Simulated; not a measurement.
## SiC (P6_3mc): C_Si-V_C (Si site 2) axial, q = 0

Aim: the structure, spin and electronic states of C_Si-V_C (Si site 2) axial in SiC (P6_3mc) with charge 0. The model is a cell of 96 host atoms with 1 site emptied and 1 C put on a site of the host.

Main program and level: unnamed code; plane-wave PAW DFT, PBE; relaxation and single points of a defect supercell.

### Step 1. Set-up

The cell holds 95 atoms: 47 Si and 48 C. Its edges and angles: a = 10.718 Å, b = 10.718 Å, c = 10.129 Å, α = 90.0°, β = 90.0°, γ = 120.0°. It derives from SiC (space group P6_3mc). Nearest the centre at fractional (0.667, 0.500, 0.844): C80 at 0.95 Å, Si82 at 2.38 Å, Si59 at 2.38 Å, Si84 at 2.38 Å, C88 at 2.39 Å, C65 at 2.39 Å, C90 at 2.39 Å, Si9 at 3.24 Å.

Screening for the image-charge correction: ε∞ = (7.02, 7.02, 7.32), ε0 = (10.34, 10.34, 11.03), from a response run on this crystal (DFPT, PBE) at that run's own cell.

The cell's shortest repeat is 10.1 Å.

### Step 2. Relaxation, PBE

Each atom starts 0.05 Å or so off its site in a random direction: a symmetric start keeps its symmetry, and would miss off-centre moves and Jahn–Teller distortions. Forces are taken at the zone centre alone.

Contents of q0.relax_smeared/input.yaml:

```yaml
crystal:
  lattice:
    - [4.6411886, 2.67959149, 0.0]
    - [-4.6411886, 2.67959149, 0.0]
    - [0.0, 0.0, 10.12929976]
  atoms:
    - { symbol: Si, position: [0.0, 0.0, 0.49984705] }
    - { symbol: Si, position: [0.33333333, 0.66666667, 0.49984705] }
    - { symbol: Si, position: [0.66666667, 0.33333333, 0.49984705] }
    - { symbol: Si, position: [0.0, 0.66666667, 0.24990202] }
    - { symbol: Si, position: [0.33333333, 0.33333333, 0.24990202] }
    - { symbol: Si, position: [0.66666667, 0.0, 0.24990202] }
    - { symbol: Si, position: [0.0, 0.33333333, 0.74990194] }
    - { symbol: Si, position: [0.33333333, 0.0, 0.74990194] }
    - { symbol: Si, position: [0.66666667, 0.66666667, 0.74990194] }
    - { symbol: Si, position: [0.0, 0.0, 0.99984698] }
    - { symbol: Si, position: [0.33333333, 0.66666667, 0.99984698] }
    - { symbol: Si, position: [0.66666667, 0.33333333, 0.99984698] }
    - { symbol: C, position: [0.0, 0.0, 0.18730022] }
    - { symbol: C, position: [0.33333333, 0.66666667, 0.18730022] }
    - { symbol: C, position: [0.66666667, 0.33333333, 0.18730022] }
    - { symbol: C, position: [0.0, 0.0, 0.68730009] }
    - { symbol: C, position: [0.33333333, 0.66666667, 0.68730009] }
    - { symbol: C, position: [0.66666667, 0.33333333, 0.68730009] }
    - { symbol: C, position: [0.0, 0.66666667, 0.43794092] }
    - { symbol: C, position: [0.33333333, 0.33333333, 0.43794092] }
    - { symbol: C, position: [0.66666667, 0.0, 0.43794092] }
    - { symbol: C, position: [0.0, 0.33333333, 0.93794079] }
    - { symbol: C, position: [0.33333333, 0.0, 0.93794079] }
    - { symbol: C, position: [0.66666667, 0.66666667, 0.93794079] }
  supercell: [2, 2, 1]
  defects: [{ substitution: { at: 79, symbol: C } }, { vacancy: 94 }]
basis:
  ecutwfc: 420
  xc_grid: 2
hamiltonian:
  xc: pbe
kpoints:
  mp_grid: { grid: [1, 1, 1] }
scf:
  occupations: { method: fermi_dirac, width: 0.01 }
  max_iter: 60
output:
  forces: true
  charged_corrections:
    epsilon: [7.02, 7.02, 7.32]
    static_epsilon: [10.34, 10.34, 11.03]
    defect_position: [0.666667, 0.5, 0.843921]
relax:
  f_tol: 0.01
  max_steps: 80
  random_displacement: { amplitude: 0.05, seed: 7099 }
checkpoint:
  write: "../q0.relax_smeared.run"
  compress: false
  write_wavefunctions: true
  write_every: 100000
```

Command:

```console
> dft run input.yaml --threads 4 --pin off --max-ram 9420MiB --backend cpu --events-out ev --progress --plain --runs-dir out
```

Numbers of over 12 decimals in the logs are rounded to 6 here.

Output:

```text
[... repeated set-up lines and file paths are left out, and long positions are rounded to six places ...]
Engine: dft, aarch64-unknown-linux-gnu
Pseudopotentials: kind: paw
Pseudopotential: Si, paw, valence charge 4, recommended cutoff 420 eV (normal), Si.paw
Pseudopotential: C, paw, valence charge 4, recommended cutoff 420 eV (normal), C.paw
Functional definition: PBE
  parameter kappa = 0.804
  parameter beta = 0.066725
  exchange = pbe_x(kappa = kappa, mu = beta*pi^2/3)
  correlation = pbe_c(beta = beta)
Crystal: 95 atoms, lattice volume = 1007.783 Å³
Basis set: ecut = 420 eV, 19671 PW (Γ), exchange–correlation on 144×144×144 points (8 copies of the dense FFT grid, shifted against one another)
Bands: 285, of which v1, the nominal top of the filled ones, is band 190 counted from 1 (189 counted from 0)
Symmetry: 1 space group operations
k-points: 1
Non-local potential: Si, projectors of the file, l = 0: 2, l = 1: 2, l = 2: 2
Non-local potential: C, projectors of the file, l = 0: 2, l = 1: 2, l = 2: 1
PAW form: soft (Blöchl's): semilocal exchange-correlation on the pseudo side does not see the compensation charge
PAW one-centre angular grid: Si, 110 points (default); XC on 64 Gauss nodes
PAW one-centre angular grid: C, 110 points (default); XC on 64 Gauss nodes
Initial density: superposition of atomic densities (neutral atoms: chi_scale 0, normalization atom), corrected by the library's trained network
Initial wavefunctions: pseudopotential atomic-orbital guess
Functional: x = pbe(κ = 0.804, μ = 0.219515), c = pbe(β = 0.066725)
SCF iter   1: F=—  HF=-41936.236324 eV  |F-HF|=—  |Δ(HF+E_count)|=         —  Δρ=7.51e-3  dr2=9.91e-1  ethr=1.77e-3  ⟨swp⟩=6.0  Hψ=1311  notcnv=0  defer=37
preconditioner: auto → Resta (q_TF=auto, 2.319 Å⁻¹)  ε∞=4.8  [insulator: Δε(μ)=0.782 eV  Ē_g=11.654 eV  σ=0.010 eV  W_gap=1.00  n_scr=210 (ndim 8)  ℏωp=22.8 eV  f_vac=0.000  D(μ)=0.00/eV (n_scr^D=0)  ε∞_Penn≈4.8]
SCF iter   2: F=—  HF=-41936.067749 eV  |F-HF|=—  |Δ(HF+E_count)|=   1.69e-1  Δρ=3.50e-3  dr2=2.65e-1  ethr=2.61e-4  ⟨swp⟩=2.0  Hψ=332  notcnv=0  defer=82
SCF iter   3: F=—  HF=-41936.008501 eV  |F-HF|=—  |Δ(HF+E_count)|=   5.92e-2  Δρ=6.94e-4  dr2=6.44e-3  ethr=6.98e-5  ⟨swp⟩=3.0  Hψ=347  notcnv=0  defer=87
SCF iter   4: F=—  HF=-41936.007479 eV  |F-HF|=—  |Δ(HF+E_count)|=   1.02e-3  Δρ=2.19e-4  dr2=8.15e-4  ethr=1.69e-6  ⟨swp⟩=2.0  Hψ=507  notcnv=0  defer=87
SCF iter   5: F=—  HF=-41936.009105 eV  |F-HF|=—  |Δ(HF+E_count)|=   1.63e-3  Δρ=4.65e-5  dr2=2.52e-5  ethr=2.14e-7  ⟨swp⟩=2.0  Hψ=337  notcnv=0  defer=87
SCF iter   6: F=-41936.009111 eV  HF=-41936.009111 eV  |F-HF|=2.29e-7  |Δ(HF+E_count)|=   5.94e-6  Δρ=1.12e-5  dr2=1.62e-6  ethr=6.58e-10  ⟨swp⟩=4.0  Hψ=859  notcnv=0
SCF 1 converged in 6 iterations: F = -41936.009111 eV  dr2 = 1.62e-6
  greatest PAW one-centre occupation: 0.659 electrons in one spin orbital (limit 2), on the C atom at site 79 (counted from 0), in its partial waves of l = 0
relax step   1: F+E_penalty+E_count = -41936.00911074 eV  Δ(F+E_penalty+E_count) = +0.000e0 eV  max|allowed force component| = 2.062e0 eV/Å  Δτ_max = 0.0000 Å  (6 SCF iters, dr2 threshold 2.50e-6 eV, accepted)
[... the SCF cycles and remarks between the steps are left out from here to the last step ...]
relax step   2: F+E_penalty+E_count = -41938.99874111 eV  Δ(F+E_penalty+E_count) = -2.990e0 eV  max|allowed force component| = 1.834e0 eV/Å  Δτ_max = 0.1255 Å  (6 SCF iters, dr2 threshold 1.00e-4 eV, accepted)
relax step   3: F+E_penalty+E_count = -41940.32483559 eV  Δ(F+E_penalty+E_count) = -1.326e0 eV  max|allowed force component| = 1.389e0 eV/Å  Δτ_max = 0.2000 Å  (6 SCF iters, dr2 threshold 1.00e-4 eV, accepted)
relax step   4: F+E_penalty+E_count = -41940.61964788 eV  Δ(F+E_penalty+E_count) = -2.948e-1 eV  max|allowed force component| = 4.700e-1 eV/Å  Δτ_max = 0.2000 Å  (6 SCF iters, dr2 threshold 1.00e-4 eV, accepted)
relax step   5: F+E_penalty+E_count = -41940.64748788 eV  Δ(F+E_penalty+E_count) = -2.784e-2 eV  max|allowed force component| = 1.830e-1 eV/Å  Δτ_max = 0.0998 Å  (6 SCF iters, dr2 threshold 2.53e-5 eV, accepted)
relax step   6: F+E_penalty+E_count = -41940.65670526 eV  Δ(F+E_penalty+E_count) = -9.217e-3 eV  max|allowed force component| = 3.023e-2 eV/Å  Δτ_max = 0.0212 Å  (6 SCF iters, dr2 threshold 3.83e-6 eV, accepted)
SCF iter   1: F=—  HF=-41940.655740 eV  |F-HF|=—  |Δ(HF+E_count)|=         —  Δρ=1.58e-4  dr2=2.48e-4  ethr=2.90e-7  ⟨swp⟩=5.0  Hψ=663  notcnv=0  defer=87
SCF iter   2: F=—  HF=-41940.655673 eV  |F-HF|=—  |Δ(HF+E_count)|=   6.64e-5  Δρ=8.00e-5  dr2=6.14e-5  ethr=6.54e-8  ⟨swp⟩=2.0  Hψ=471  notcnv=0  defer=87
SCF iter   3: F=—  HF=-41940.656964 eV  |F-HF|=—  |Δ(HF+E_count)|=   1.29e-3  Δρ=1.01e-5  dr2=8.50e-7  ethr=1.61e-8  ⟨swp⟩=2.0  Hψ=387  notcnv=0  defer=87
iter 4 did not close the SCF: its close was put off for the readings that it lacked (scf_convergence_deferred on its scf_iter line)
SCF iter   4: F=-41940.656964 eV  HF=-41940.656964 eV  |F-HF|=6.32e-9  |Δ(HF+E_count)|=   3.48e-8  Δρ=1.82e-6  dr2=4.69e-8  ethr=2.24e-10  ⟨swp⟩=2.0  Hψ=388  notcnv=0  defer=87
iter 5 did not close the SCF: its close was put off for the readings that it lacked (scf_convergence_deferred on its scf_iter line)
SCF iter   5: F=-41940.656964 eV  HF=-41940.656964 eV  |F-HF|=6.55e-10  |Δ(HF+E_count)|=   7.39e-9  Δρ=5.83e-7  dr2=3.33e-9  ethr=1.23e-11  ⟨swp⟩=2.0  Hψ=387  notcnv=0  defer=87
SCF iter   6: F=-41940.656964 eV  HF=-41940.656964 eV  |F-HF|=7.28e-12  |Δ(HF+E_count)|=   1.34e-9  Δρ=1.41e-7  dr2=2.50e-10  ethr=1.00e-12  ⟨swp⟩=1.0  Hψ=677  notcnv=0
SCF 7 converged in 6 iterations: F = -41940.656964 eV  dr2 = 2.50e-10
relax step   7: F+E_penalty+E_count = -41940.65696444 eV  Δ(F+E_penalty+E_count) = -2.592e-4 eV  max|allowed force component| = 7.439e-3 eV/Å  Δτ_max = 0.0024 Å  (6 SCF iters, accepted)
NSCF: frozen V_eff on 1 k-points
the band table was solved once a step of the walk had ended and its energy, with any forces and stress, was formed, with the checks that follow a solve (1348 applications of the Hamiltonian). They found nothing against the state; [...]
SCF converged after 6 iterations
Free energy (F): -41940.656964 eV
Harris-Foulkes:  -41940.656964 eV  (|F-HF|=7.28e-12)
Internal energy: -41940.656964 eV  (E = F + TS)
E sigma→0 (E₀):  -41940.656964 eV
Fermi energy:    10.973969 eV
--- Per-component energies (eV) ---
  E_band       = 1242.246076
  E_kinetic    = 6405.757727
  E_local      = -5300.045917  (includes V_loc(G=0)·N_el)
  E_nonlocal   = 2448.858035
  E_hartree    = 1645.759912
  E_xc         = -4983.831682
  E_vxc        = -5170.250631  (∫ρ·V_xc dr)
  E_paw        = -28861.608605  (= ΣΔE_a)
  E_vpaw       = -433.593196  (= ΣTr[D̂ρ^β])
  E_aug_tail   = 0.000584  (compensation charges beyond the density's cutoff)
  E_ewald      = -13295.547018
  E_smearing   = -0.000000  (= −TS)
  E_closure    = -0.000000  (closes the sum)
  Σ components = -41940.656964   (vs F -41940.656964, Δ=0.00e0)
--- Forces (eV/Å), atoms counted from 1 ---
  atom   1  Si     0.00179693    -0.00021731    -0.00100731
  atom   2  Si    -0.00196664     0.00207122    -0.00049047
  [... 21 atoms left out ...]
  atom  24  C      0.00005791    -0.00244653     0.00116544
  [... 34 atoms left out ...]
  atom  59  Si    -0.00009304    -0.00126010     0.00192727
  [... 5 atoms left out ...]
  atom  65  C      0.00700921    -0.00424185     0.00031768
  [... 14 atoms left out ...]
  atom  80  C     -0.00219172     0.00358690    -0.00743907
  atom  81  Si     0.00018739     0.00181291    -0.00039302
  atom  82  Si     0.00306755     0.00060664     0.00297898
  [... 1 atom left out ...]
  atom  84  Si    -0.00039626     0.00461882     0.00152378
  [... 3 atoms left out ...]
  atom  88  C     -0.00586111    -0.00362168     0.00127570
  [... 1 atom left out ...]
  atom  90  C     -0.00028822     0.00507824     0.00114968
  [... 4 atoms left out ...]
  atom  95  C      0.00102076    -0.00200497     0.00077623
  max |Σ_I F_I| component: 1.73e-5 eV/Å
--- Band table (eV) ---
  k-point 0: bands = ["-6.2185", "-5.4841", "-4.9478", "-4.8181", [... 277 left out ...] "16.9850", "17.1571", "17.1576", "17.2235"]
--- Relaxed structure (7 steps of the walk, 7 accepted, 0 SCFs on fresh bases) ---
  F+E_penalty+E_count = -41940.65696444 eV   max|allowed force component| = 7.439e-3 eV/Å
  atoms:
    - { symbol: Si, position: [-0.001695, -0.001615, 0.501051] }
    - { symbol: Si, position: [0.166872, 0.332109, 0.501047] }
    [... 21 atoms left out ...]
    - { symbol: C, position: [0.337477, 0.333249, 0.937999] }
    [... 34 atoms left out ...]
    - { symbol: Si, position: [0.666136, 0.331931, 1.005672] }
    [... 5 atoms left out ...]
    - { symbol: C, position: [0.666106, 0.352017, 0.686968] }
    [... 14 atoms left out ...]
    - { symbol: C, position: [0.666102, 0.499138, 0.692509] }
    - { symbol: Si, position: [0.828360, 0.824072, 0.748915] }
    - { symbol: Si, position: [0.498813, 0.499172, 1.005675] }
    [... 1 atom left out ...]
    - { symbol: Si, position: [0.833272, 0.666305, 1.005661] }
    [... 3 atoms left out ...]
    - { symbol: C, position: [0.518970, 0.499150, 0.686965] }
    [... 1 atom left out ...]
    - { symbol: C, position: [0.813250, 0.646291, 0.686967] }
    [... 4 atoms left out ...]
    - { symbol: C, position: [0.828830, 0.827778, 0.938008] }
```

Wall time 81 s (4 threads of Arm Neoverse N1, shared host); peak memory 1.2 GiB; 5.1 min of CPU time.

Step by step:

```
step  energy less that of the first step (eV)  largest force component (eV/Å)
   1                                   0.0000                          2.0623
   2                                  -2.9896                          1.8343
   3                                  -4.3157                          1.3890
   4                                  -4.6105                          0.4700
   5                                  -4.6384                          0.1830
   6                                  -4.6476                          0.0302
   7                                  -4.6479                          0.0074
```

The atoms that moved most (Å, from the sites as typed, ahead of the random displacement, the mean shift of all atoms taken out):

```
atom      dx      dy      dz  length
 C80   0.000   0.000  -0.581   0.581
 C65  -0.181   0.105  -0.003   0.209
 C88   0.181   0.105  -0.003   0.209
 C90   0.000  -0.209  -0.003   0.209
Si55  -0.041   0.067  -0.010   0.079
Si57  -0.078   0.002  -0.010   0.079
 Si9   0.041   0.067  -0.010   0.079
Si79   0.078   0.002  -0.010   0.079
```

The largest force component ends at 0.0074 eV/Å, within the tolerance of 0.01 eV/Å. The energy fell by 4.65 eV, counted from the randomly displaced start.

Neighbours of the ideal centre at the end:

```
atom  distance (Å)
 C80         1.534
 C90         2.234
 C88         2.240
 C65         2.244
Si84         2.422
Si82         2.430
Si59         2.433
Si81         3.158
Si31         3.161
Si79         3.163
Si57         3.168
 Si9         3.171
Si55         3.173
 C95         3.188
 C46         3.191
 C94         3.193
```

Among the atoms that came to bonding distance: C65–C80 1.58 Å (from 1.90); C88–C80 1.58 Å (from 1.90); C90–C80 1.58 Å (from 1.90).

[end of part 1 of 2]

[Logs are printed without paths, hosts, clocks, repeated set-up lines and the standing remarks that a program may print on its own settings, such as how far it seeks lower states.]

[Hosts, paths, dates, database ids (printed as entryN), source tags and the programs' standing remarks are cut or masked in the printed files.]

[A defect's name tells the site on which it was built; relaxed atoms can leave that site.]

[For some hosts the program warned that the k-mesh of the response run may be too coarse for force constants and the static dielectric constant; such warnings are not shown here.]
